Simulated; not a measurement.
# Be2Si (Fm-3m): phonon inputs changed, part 2 of 2

Which inputs matter for the phonons of Be2Si (Fm-3m), and which break the run?

DFT PBE, scalar-relativistic, plane waves, norm-conserving pseudopotentials.

So far, highest frequency on the path or at a solved wavevector (cm⁻¹): step 3 (test: SCF threshold 0.001 eV) 528; step 4 (test: cold smearing 0.2 eV) 527.

## Step 5: Test: a typed displacement of 0.01 Å

The change under test: a typed displacement of 0.01 Å. A short step drowns in force noise and a long one picks up anharmonic terms. Against the base run the input also has finite displacements, to which this key belongs, in place of linear response, in a 2×2×2 supercell.

Contents of input.yaml:

```yaml
crystal:
  lattice:
    - [0.0, 2.6413652882, 2.6413652882]
    - [2.6413652882, 0.0, 2.6413652882]
    - [2.6413652882, 2.6413652882, 0.0]
  atoms:
    - { symbol: Be, position: [0.75, 0.75, 0.75] }
    - { symbol: Be, position: [0.25, 0.25, 0.25] }
    - { symbol: Si, position: [0.0, 0.0, 0.0] }
kpoints:
  mp_grid: { grid: [12, 12, 12] }
hamiltonian:
  xc: pbe
  pseudopotentials: { kind: nc }
scf:
  occupations: { method: methfessel_paxton, width: 0.15 }
output:
  eigenvalues: true
phonons:
  method: fd
  supercell: [2, 2, 2]
  temperatures: { t_max: 1000, t_step: 50 }
  qpath:
    path:
      - [[0.0, 0.0, 0.0], [0.5, 0.0, 0.5], [0.625, 0.25, 0.625]]
      - [[0.375, 0.375, 0.75], [0.0, 0.0, 0.0], [0.5, 0.5, 0.5], [0.5, 0.25, 0.75], [0.5, 0.0, 0.5]]
    npoints: 10
  amplitude: 0.01
```

Launch:

```bash
> dft run input.yaml --threads 4 --pin off --max-ram 7168MiB --backend cpu --events-out ev --progress --plain --runs-dir out
```

Numbers of over 12 decimals in the logs are rounded to 6 here.

What it wrote:

```text
[...]
Crystal: 24 atoms, lattice volume = 294.853 Å³
Basis set: ecut = 1800 eV, 51109 PW (Γ), exchange–correlation on 216×216×216 points (8 copies of the dense FFT grid, shifted against one another)
Bands: 72, of which v1, the nominal top of the filled ones, is band 48 counted from 1 (47 counted from 0)
Symmetry: 384 space group operations
k-points: 16 of 216
[...]
SCF iter   1: F=—  HF=-7177.694947 eV  |F-HF|=—  |Δ(HF+E_count)|=         —  Δρ=1.00e-7  dr2=2.57e-11  ethr=1.04e-11  ⟨swp⟩=3.0  Hψ=2804  notcnv=0
[...]
SCF iter   2: F=-7177.694947 eV  HF=-7177.694947 eV  |F-HF|=1.82e-12  |Δ(HF+E_count)|=  5.46e-12  S|Δr|=    0.00e0  Δρ=5.69e-8  dr2=8.11e-12  ethr=1.00e-12  ⟨swp⟩=3.0  Hψ=2446  notcnv=0
SCF 1 converged in 2 iterations: F = -7177.694947 eV  dr2 = 8.11e-12
Crystal: 3 atoms, lattice volume = 36.857 Å³
Basis set: ecut = 1800 eV, 6375 PW (Γ), exchange–correlation on 108×108×108 points (8 copies of the dense FFT grid, shifted against one another)
Bands: 10, of which v1, the nominal top of the filled ones, is band 6 counted from 1 (5 counted from 0)
Symmetry: 48 space group operations
k-points: 72 of 1728
[...]
SCF iter   2: F=-897.211868 eV  HF=-897.211868 eV  |F-HF|=5.18e-11  |Δ(HF+E_count)|=   6.28e-7  S|Δr|=    0.00e0  Δρ=4.46e-7  dr2=7.69e-11  ethr=1.16e-12  ⟨swp⟩=6.5  Hψ=3362  notcnv=0
SCF 2 converged in 2 iterations: F = -897.211868 eV  dr2 = 7.69e-11
[...]
Symmetry: 8 space group operations
k-points: 30 of 216 (time reversal used)
[...]
SCF iter   7: F=-7177.694414 eV  HF=-7177.694414 eV  |F-HF|=9.09e-13  |Δ(HF+E_count)|=  9.00e-11  S|Δr|=    0.00e0  Δρ=4.41e-8  dr2=1.03e-11  ethr=1.00e-12  ⟨swp⟩=4.1  Hψ=5672  notcnv=0
SCF 3 converged in 7 iterations: F = -7177.694414 eV  dr2 = 1.03e-11
Symmetry: 4 space group operations
k-points: 46 of 216 (time reversal used)
[...]
SCF iter   7: F=-7177.694678 eV  HF=-7177.694678 eV  |F-HF|=1.82e-12  |Δ(HF+E_count)|=  7.55e-11  S|Δr|=    0.00e0  Δρ=6.01e-8  dr2=6.50e-12  ethr=1.00e-12  ⟨swp⟩=5.0  Hψ=9830  notcnv=0
SCF 4 converged in 7 iterations: F = -7177.694678 eV  dr2 = 6.50e-12
SCF converged after 2 iterations
[...]
Free energy (F): -7177.694947 eV
[...]
Internal energy: -7177.689972 eV  (E = F + TS)
E sigma→0 (E₀):  -7177.693703 eV
Entropy (-TS):   -0.004976 eV (-0.207 meV/atom)
Fermi energy:    7.590109 eV
[...]
--- Band table (eV; the first three rows and the last of 16) ---
  k-point 0: bands = [... 44 lower, 6.2297, 7.3791, 7.3791, 7.3791, 7.9500, 7.9500, 7.9500, 8.0061, ... 20 higher]
  k-point 1: bands = [... 44 lower, 6.2707, 6.6644, 7.5387, 7.5387, 7.5738, 7.5738, 7.5738, 8.4271, ... 20 higher]
  k-point 2: bands = [... 44 lower, 6.4044, 6.4044, 7.0319, 7.0319, 7.8353, 7.8353, 7.8353, 8.5408, ... 20 higher]
  k-point 15: bands = [... 44 lower, 5.6265, 5.6265, 6.0301, 6.0301, 8.2285, 8.2285, 9.2663, 9.2663, ... 20 higher]
--- Phonons: 2 displaced members + reference (amplitude 0.01 Å, Σ member SCF iterations 14) ---
  symmetry images taken by strict's conditions (phonons.symmetry_images: auto; settled by no image being taken that strict refuses)
  ASR residual: 2.280e-5 → 0.000e0 eV/Å²; symmetrization residual: 2.957e-5 eV/Å²
  largest component of a force at the reference: 5.5e-17 eV/Å
  ASR residual per site (eV/Å²): 2.28e-5 2.28e-5 1.84e-6
  Γ frequencies (cm⁻¹): 0.00 0.00 0.00 351.34 351.34 351.34 448.19 448.19 448.19
[...]
```

Run time: 4.4 min. Hardware: 4 threads of Arm Neoverse V2, shared host; peak memory 6.5 GiB.

Numbers from this step:

```yaml
atoms_in_the_supercell: 24
sum_rule_residual_before_enforcement: 2.28e-5 eV/Å²
lowest_frequency_on_the_path: -121.4 cm⁻¹
highest_frequency_on_the_path_or_at_a_solved_wavevector: 527.8 cm⁻¹
highest_optical_mode_at_the_zone_centre_no_lo_to_term: 448.2 cm⁻¹
lowest_optical_zone_centre_mode: 351.3 cm⁻¹
```

Patterns of degenerate modes are one choice out of their space. The modes at Γ (shares of kinetic energy by element, %):

```csv
mode,frequency (cm⁻¹),symmetry,Be %,Si %
1,0.0,acoustic,39,61
2,0.0,acoustic,39,61
3,0.0,acoustic,39,61
4,351.3,T2g,100,0
5,351.3,T2g,100,0
6,351.3,T2g,100,0
7,448.2,T1u,61,39
8,448.2,T1u,61,39
9,448.2,T1u,61,39
```

With finite displacements and a typed displacement of 0.01 Å in place of linear response, the modes at Γ move by less than 0.1 cm⁻¹.

## Step 6: Test: Fermi-Dirac smearing 0.025 eV

The change under test: Fermi-Dirac smearing 0.025 eV. Smearing changes how the states near the Fermi level or the gap screen a displacement. Against the base run the input also has a 2×2×2 q mesh.

Changes to input.yaml since step 5:

```diff
@@ -15,3 +15,3 @@
 scf:
-  occupations: { method: methfessel_paxton, width: 0.15 }
+  occupations: { method: fermi_dirac, width: 0.025 }
 output:
@@ -19,4 +19,4 @@
 phonons:
-  method: fd
-  supercell: [2, 2, 2]
+  method: dfpt
+  qmesh: [2, 2, 2]
   temperatures: { t_max: 1000, t_step: 50 }
@@ -27,2 +27 @@
     npoints: 10
-  amplitude: 0.01
```

What it wrote:

```text
[...]
Crystal: 3 atoms, lattice volume = 36.857 Å³
Basis set: ecut = 1800 eV, 6375 PW (Γ), exchange–correlation on 108×108×108 points (8 copies of the dense FFT grid, shifted against one another)
Bands: 10, of which v1, the nominal top of the filled ones, is band 6 counted from 1 (5 counted from 0)
Symmetry: 48 space group operations
k-points: 72 of 1728
[...]
SCF iter   1: F=—  HF=-897.257212 eV  |F-HF|=—  |Δ(HF+E_count)|=         —  Δρ=3.13e-2  dr2=2.83e-1  ethr=3.10e-3  ⟨swp⟩=5.9  Hψ=5960  notcnv=0
[...]
SCF iter   8: F=-897.212077 eV  HF=-897.212077 eV  |F-HF|=7.96e-13  |Δ(HF+E_count)|=  1.28e-10  Δρ=1.13e-7  dr2=7.74e-13  ethr=1.00e-12  ⟨swp⟩=5.3  Hψ=3577  notcnv=0
[...]
SCF 1 converged in 8 iterations: F = -897.212077 eV  dr2 = 7.74e-13
[...]
SCF iter   5: F=-897.212077 eV  HF=-897.212077 eV  |F-HF|=4.55e-12  |Δ(HF+E_count)|=  3.87e-12  Δρ=1.67e-7  dr2=9.18e-12  ethr=1.00e-12  ⟨swp⟩=1.7  Hψ=1146  notcnv=0
SCF 2 converged in 5 iterations: F = -897.212077 eV  dr2 = 9.18e-12
[...]
SCF converged after 8 iterations
Free energy (F): -897.212077 eV
[...]
Internal energy: -897.210868 eV  (E = F + TS)
E sigma→0 (E₀):  -897.211473 eV
Entropy (-TS):   -0.001208 eV (-0.403 meV/atom)
Fermi energy:    7.579891 eV
[...]
--- Band table (eV; the first three rows and the last of 72) ---
[...]
ASR residual: 1.736e-4 → 0.000e0 eV/Å²; symmetrization residual: 2.246e-6 eV/Å²
  ASR residual per site (eV/Å²): 1.74e-4 1.74e-4 3.66e-6
  Γ frequencies (cm⁻¹): 0.00 0.00 0.00 340.13 340.13 340.13 447.77 447.77 447.77
--- Phonons (arbitrary-q DFPT): 3 irreducible q on the 2×2×2 mesh ---
[...]
interpolated dispersion: 62 rows × 9 modes
[...]
```

Run time: 97 s. Hardware: 4 threads; peak memory 2.8 GiB; 6.3 min of CPU time.

This step gave:

* sum-rule residual before enforcement: 1.74e-4 eV/Å²
* lowest frequency on the path: -129.5 cm⁻¹
* highest frequency on the path or at a solved wavevector: 527.9 cm⁻¹
* highest optical mode at the zone centre (no LO-TO term): 447.8 cm⁻¹
* lowest optical zone-centre mode: 340.1 cm⁻¹
* lowest mode on the q mesh (acoustic modes at Γ apart): -129.5 cm⁻¹

Frequencies (cm⁻¹) solved at each irreducible wavevector; negative means imaginary. Frequencies by wavevector, by row:

```csv
q in reciprocal lattice units,star,mode 1,mode 2,mode 3,mode 4,mode 5,mode 6,mode 7,mode 8,mode 9
0 0 0,1,0,0,0,340.1,340.1,340.1,447.8,447.8,447.8
0 0 -0.5,4,-74.1,-74.1,302,394.3,394.3,473.1,475.5,475.5,527.9
0 -0.5 -0.5,3,-129.5,-129.5,362.3,372.8,372.8,442.2,479.9,479.9,502.3
```

Patterns of degenerate modes are one choice out of their space. Modes at Γ, with each element's share of the kinetic energy:

```csv
mode,frequency (cm⁻¹),symmetry,Be %,Si %
1,0.0,acoustic,39,61
2,0.0,acoustic,39,61
3,0.0,acoustic,39,61
4,340.1,T2g,100,0
5,340.1,T2g,100,0
6,340.1,T2g,100,0
7,447.8,T1u,61,39
8,447.8,T1u,61,39
9,447.8,T1u,61,39
```

With Fermi-Dirac smearing 0.025 eV the modes at Γ move by up to 11.2 cm⁻¹.

## Step 7: Outcome

```
highest optical mode at the zone centre (no LO-TO term), base                           : 448 cm⁻¹
lowest optical zone-centre mode, base                                                   : 351 cm⁻¹
highest optical mode at the zone centre (no LO-TO term), SCF threshold 0.001 eV         : 448 cm⁻¹
lowest optical zone-centre mode, SCF threshold 0.001 eV                                 : 351 cm⁻¹
highest optical mode at the zone centre (no LO-TO term), cold smearing 0.2 eV           : 449 cm⁻¹
lowest optical zone-centre mode, cold smearing 0.2 eV                                   : 357 cm⁻¹
highest optical mode at the zone centre (no LO-TO term), a typed displacement of 0.01 Å : 448 cm⁻¹
lowest optical zone-centre mode, a typed displacement of 0.01 Å                         : 351 cm⁻¹
highest optical mode at the zone centre (no LO-TO term), Fermi-Dirac smearing 0.025 eV  : 448 cm⁻¹
lowest optical zone-centre mode, Fermi-Dirac smearing 0.025 eV                          : 340 cm⁻¹
```

Of the tests that ran, the largest move (11.2 cm⁻¹) comes with Fermi-Dirac smearing 0.025 eV. With SCF threshold 0.001 eV the modes at Γ move by up to 0.1 cm⁻¹. The program converged the ground state far past the typed threshold, as a response run does, so the frequencies hardly move; the sum-rule residuals can still show it. With cold smearing 0.2 eV the modes at Γ move by up to 5.3 cm⁻¹. With finite displacements and a typed displacement of 0.01 Å in place of linear response, the modes at Γ move by less than 0.1 cm⁻¹. With Fermi-Dirac smearing 0.025 eV the modes at Γ move by up to 11.2 cm⁻¹. With no gap, or one that is small against the smearing, the frequencies hang on the k mesh and the smearing, most of all near Kohn anomalies. These are harmonic frequencies at zero temperature: anharmonic shifts, linewidths and thermal expansion are left out.

[Logs are printed without paths, hosts, clocks, repeated set-up lines and the standing remarks that a program may print on its own settings, such as how far it seeks lower states.]

[Hosts, paths, dates, database ids (printed as entryN), source tags and the programs' standing remarks are cut or masked in the printed files.]
